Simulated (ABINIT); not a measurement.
Planning a run of ABINIT 10.8.3 on TlBr (Pm-3m). The input:

```
acell 3*1.0 Angstrom
rprim 
  3.980000000000 0.000000000000 0.000000000000
  0.000000000000 3.980000000000 0.000000000000
  0.000000000000 0.000000000000 3.980000000000
ntypat 2
znucl 81 35
natom 2
typat 1 2
xred 
  0.000000000000 0.000000000000 0.000000000000
  0.500000000000 0.500000000000 0.500000000000
pp_dirpath "pseudos"
pseudos "Tl.upf, Br.upf"
ecut 27
nspinor 2
ngkpt 4 4 4
nshiftk 1
shiftk 0 0 0
kptopt 1
chksymbreak 0
nband 30
occopt 1
tolvrs 1e-10
nstep 60
prtwf 0
optforces 0
optstress 0
indata_prefix "in"
outdata_prefix "out"
tmpdata_prefix "tmp"
```

```sh
OMP_NUM_THREADS=1 mpirun -n 4 abinit run.abi > log
```

Q: How long will it take on 4 MPI ranks of Arm Neoverse V2, shared host, and how much memory?

It took 22 s; on shared hardware allow 11 s to 43 s. Peak host memory was 0.3 GiB.

[Paths, hosts, dates, memory and timing lines, banners, echoed tables and standing remarks are left out of the program output.]

[Logs are printed without paths, hosts, clocks, repeated set-up lines and the standing remarks that a program may print on its own settings, such as how far it seeks lower states.]

[Runs of the session that timed out or met a known fault of the program may be left out.]

[Hosts, paths, dates, database ids (printed as entryN), source tags and the programs' standing remarks are cut or masked in the printed files.]

[G0W0 gaps are taken among the corrected bands and points alone; a level outside them can change the order at an edge.]

[Where the unnamed code stands beside ABINIT at settings called matched, ABINIT's density can come from a denser mesh and the files from another edition; pairs whose starting gaps differed by over 0.03 eV were left out, so agreement reads better than it is.]
